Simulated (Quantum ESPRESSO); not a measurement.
# YFe2Si2: magnetism against volume

Aim: follow moments and order energies of YFe2Si2 with volume.

Main program and level: Quantum ESPRESSO 7.5; PBE; plane waves with GBRV 1.5 PBE potentials, no spin-orbit coupling.

This is a report of a sequence of runs, with most program output left out.

### Step 1. The structure

The structure is tetragonal, space group I4/mmm (No. 139). The conventional cell has a = 3.923 Å, b = 3.923 Å, c = 9.951 Å, α = 90.00°, β = 90.00°, γ = 90.00°. Y has 10 Si at 3.09 to 3.61 Å and 8 Fe at 3.17 Å nearest. Fe has 4 Si at 2.26 Å and 4 Fe at 2.77 Å and 4 Y at 3.17 Å nearest. Nearest to Si lie 4 Fe at 2.26 Å and 5 Si at 2.73 to 3.57 Å and 5 Y at 3.09 to 3.61 Å. Farther neighbours are not listed.

Coordinates:

```cif
data_structure
_symmetry_space_group_name_H-M 'I4/mmm'
_symmetry_Int_Tables_number 139
_cell_length_a 3.9230
_cell_length_b 3.9230
_cell_length_c 9.9510
_cell_angle_alpha 90.000
_cell_angle_beta 90.000
_cell_angle_gamma 90.000
_cell_volume 153.15
loop_
_atom_site_label
_atom_site_type_symbol
_atom_site_symmetry_multiplicity
_atom_site_Wyckoff_symbol
_atom_site_fract_x
_atom_site_fract_y
_atom_site_fract_z
_atom_site_occupancy
Y1 Y 2 a 0.00000 0.00000 0.00000 1
Fe1 Fe 4 d 0.00000 0.50000 0.25000 1
Si1 Si 4 e 0.50000 0.50000 0.13735 1
```

The cell comes from Materials Project 2023-11-01, a database of computed structures, and need not be the stable phase.

### Step 2. Volume 0.92, ferro ++

All lengths scale alike; the factor is that of the volume. Atoms keep their fractional places. Seeded atoms are those given a starting moment.

Contents of pw.in:

```
&CONTROL
  calculation = 'scf'
  prefix = 'pwscf'
  outdir = './tmp'
  pseudo_dir = './pseudo'
  disk_io = 'nowf'
  tprnfor = .true.
  tstress = .true.
/
&SYSTEM
  ibrav = 0
  nat = 5
  ntyp = 3
  ecutwfc = 40
  ecutrho = 280
  nbnd = 38
  occupations = 'smearing'
  smearing = 'fd'
  degauss = 0.00367493
  nspin = 2
  starting_magnetization(1) = 0
  starting_magnetization(2) = 0.175
  starting_magnetization(3) = 0
/
&ELECTRONS
  conv_thr = 1d-08
  electron_maxstep = 150
  mixing_beta = 0.3
/
ATOMIC_SPECIES
Y      88.9058 y_pbe_v1.4.uspp.F.UPF
Fe     55.8450 fe_pbe_v1.5.uspp.F.UPF
Si     28.0850 si_pbe_v1.uspp.F.UPF
CELL_PARAMETERS angstrom
  -1.9077329826    1.9077329826    4.8391157048
   1.9077329826   -1.9077329826    4.8391157048
   1.9077329826    1.9077329826   -4.8391157048
ATOMIC_POSITIONS crystal
Y       0.0000000000    0.0000000000    0.0000000000
Fe      0.7500000000    0.2500000000    0.5000000000
Fe      0.2500000000    0.7500000000    0.5000000000
Si      0.6373464200    0.6373464200    0.0000000000
Si      0.3626535800    0.3626535800    0.0000000000
K_POINTS automatic
10 10 10 0 0 0
```

Run with:

```sh
OMP_NUM_THREADS=1 mpirun -n 4 pw.x -nk 4 -in pw.in > pw.out
```

Elapsed: 9.6 min, on 4 MPI ranks of Arm Neoverse N1, shared host; peak memory 0.77 GiB; 38 min of CPU time.

Spin moment in the atom's sphere by atom:

```csv
atom,spin moment in the atom's sphere (μB)
Y1,-0.0002
Fe2,0.0032
Fe3,0.0032
Si4,-0.0001
Si5,-0.0001
```

This step gave:

* smearing term TS: 0.03739 eV
* pressure: 12.44 GPa
* magnetization: 0.006 μB
* absolute magnetization: 0.008 μB
* final state: non-magnetic

### Step 3. Volume 0.92, antiferro +-

pw.in, as its differences from that of step 2:

```diff
@@ -12,6 +12,6 @@
   nat = 5
-  ntyp = 3
+  ntyp = 4
   ecutwfc = 40
   ecutrho = 280
-  nbnd = 38
+  nbnd = 35
   occupations = 'smearing'
@@ -22,3 +22,4 @@
   starting_magnetization(2) = 0.175
-  starting_magnetization(3) = 0
+  starting_magnetization(3) = -0.175
+  starting_magnetization(4) = 0
 /
@@ -31,3 +32,4 @@
 Y      88.9058 y_pbe_v1.4.uspp.F.UPF
-Fe     55.8450 fe_pbe_v1.5.uspp.F.UPF
+Fe1    55.8450 fe_pbe_v1.5.uspp.F.UPF
+Fe2    55.8450 fe_pbe_v1.5.uspp.F.UPF
 Si     28.0850 si_pbe_v1.uspp.F.UPF
@@ -39,4 +41,4 @@
 Y       0.0000000000    0.0000000000    0.0000000000
-Fe      0.7500000000    0.2500000000    0.5000000000
-Fe      0.2500000000    0.7500000000    0.5000000000
+Fe1     0.7500000000    0.2500000000    0.5000000000
+Fe2     0.2500000000    0.7500000000    0.5000000000
 Si      0.6373464200    0.6373464200    0.0000000000
```

It took 7.2 min on 4 MPI ranks; peak memory 0.75 GiB.

Spin moment in the atom's sphere by atom:

```csv
atom,spin moment in the atom's sphere (μB)
Y1,-0.0001
Fe2,0.0050
Fe3,0.0057
Si4,-0.0002
Si5,-0.0002
```

Numbers from this step:

```
smearing term TS       : 0.03739 eV
pressure               : 12.36 GPa
magnetization          : 0.01 μB
absolute magnetization : 0.013 μB
final state            : non-magnetic
```

### Step 4. Volume 0.92, no spin polarisation

Contents of pw.in:

```
&CONTROL
  calculation = 'scf'
  prefix = 'pwscf'
  outdir = './tmp'
  pseudo_dir = './pseudo'
  disk_io = 'nowf'
  tprnfor = .true.
  tstress = .true.
/
&SYSTEM
  ibrav = 0
  nat = 5
  ntyp = 3
  ecutwfc = 40
  ecutrho = 280
  nbnd = 35
  occupations = 'smearing'
  smearing = 'fd'
  degauss = 0.00367493
/
&ELECTRONS
  conv_thr = 1d-08
  electron_maxstep = 150
  mixing_beta = 0.3
/
ATOMIC_SPECIES
Y      88.9058 y_pbe_v1.4.uspp.F.UPF
Fe     55.8450 fe_pbe_v1.5.uspp.F.UPF
Si     28.0850 si_pbe_v1.uspp.F.UPF
CELL_PARAMETERS angstrom
  -1.9077329826    1.9077329826    4.8391157048
   1.9077329826   -1.9077329826    4.8391157048
   1.9077329826    1.9077329826   -4.8391157048
ATOMIC_POSITIONS crystal
Y       0.0000000000    0.0000000000    0.0000000000
Fe      0.7500000000    0.2500000000    0.5000000000
Fe      0.2500000000    0.7500000000    0.5000000000
Si      0.6373464200    0.6373464200    0.0000000000
Si      0.3626535800    0.3626535800    0.0000000000
K_POINTS automatic
10 10 10 0 0 0
```

The job ended after 2.7 min (4 MPI ranks; peak memory 0.52 GiB).

This step gave:

```yaml
smearing_term_ts: 0.03739 eV
pressure: 12.35 GPa
final_state: non-magnetic (no spin polarisation)
```

### Step 5. Volume 1.04, no spin polarisation

pw.in, as its differences from that of step 4:

```diff
@@ -30,5 +30,5 @@
 CELL_PARAMETERS angstrom
-  -1.9077329826    1.9077329826    4.8391157048
-   1.9077329826   -1.9077329826    4.8391157048
-   1.9077329826    1.9077329826   -4.8391157048
+  -1.9873121706    1.9873121706    5.0409746137
+   1.9873121706   -1.9873121706    5.0409746137
+   1.9873121706    1.9873121706   -5.0409746137
 ATOMIC_POSITIONS crystal
```

Run time: 3 min. Hardware: 4 MPI ranks; peak memory 0.55 GiB; 12 min of CPU time.

This step gave:

```
smearing term TS : 0.04273 eV
pressure         : -7.196 GPa
final state      : non-magnetic (no spin polarisation)
```

### Step 6. All points

The runs not shown differ from these in the moved quantity alone.

States, by row:

| volume | ferro ++ | antiferro +- | no spin polarisation |
| --- | --- | --- | --- |
| 0.92 | non-magnetic | non-magnetic | non-magnetic |
| 0.96 | ferromagnetic | non-magnetic | non-magnetic |
| 1 | ferromagnetic | non-magnetic | non-magnetic |
| 1.04 | ferromagnetic | non-magnetic | non-magnetic |
| 1.08 | ferromagnetic | - | - |

The largest site moment by volume:

```csv
volume (factor),ferro ++ (μB),antiferro +- (μB)
0.9200,0.00317,0.00570
0.9600,0.198,0.00880
1.0000,0.356,0.00308
1.0400,0.457,0.00136
1.0800,0.544,-
```

Energy less that of the parallel start against volume; values in meV a seeded atom:

| volume (factor) | antiferro +- | no spin polarisation |
| --- | --- | --- |
| 0.9200 | 1.5e-4 | -0.0391 |
| 0.9600 | 0.144 | 0.106 |
| 1.0000 | 1.33 | 1.29 |
| 1.0400 | 3.61 | 3.57 |
| 1.0800 | - | - |

The energy over the lowest by volume; values in meV an atom:

```csv
volume (factor),ferro ++,antiferro +-,no spin polarisation
0.9200,37.1,37.1,37.1
0.9600,5.04,5.10,5.08
1.0000,0,0.533,0.518
1.0400,16.7,18.1,18.1
1.0800,50.9,-,-
```

### Step 7. Summary of results

| Item | Value |
| --- | --- |
| moment, parallel start | 0.00317 to 0.544 μB |
| states met from these starts | ferromagnetic and non-magnetic |

**Reading.** The parallel start holds a moment of 0.15 μB or more only at 0.96, 1, 1.04 and 1.08. Some or all runs of the second start lost their moments or typed signs, and their energies are those of the state reached. The largest moment of the start antiferro +- lies between 0.00136 and 0.00880 μB. Dashes mark runs that did not finish or were not started for lack of time.

[Logs and program files are shortened in this print: banners, set-up blocks, solver, clock and traceback lines can be left out without a mark of their own.]

[Logs are printed without paths, hosts, clocks, repeated set-up lines and the standing remarks that a program may print on its own settings, such as how far it seeks lower states.]

[Hosts, paths, dates, database ids (printed as entryN), source tags and the programs' standing remarks are cut or masked in the printed files.]

[Where a cell is said to come from a database of computed structures, the database is the Materials Project.]
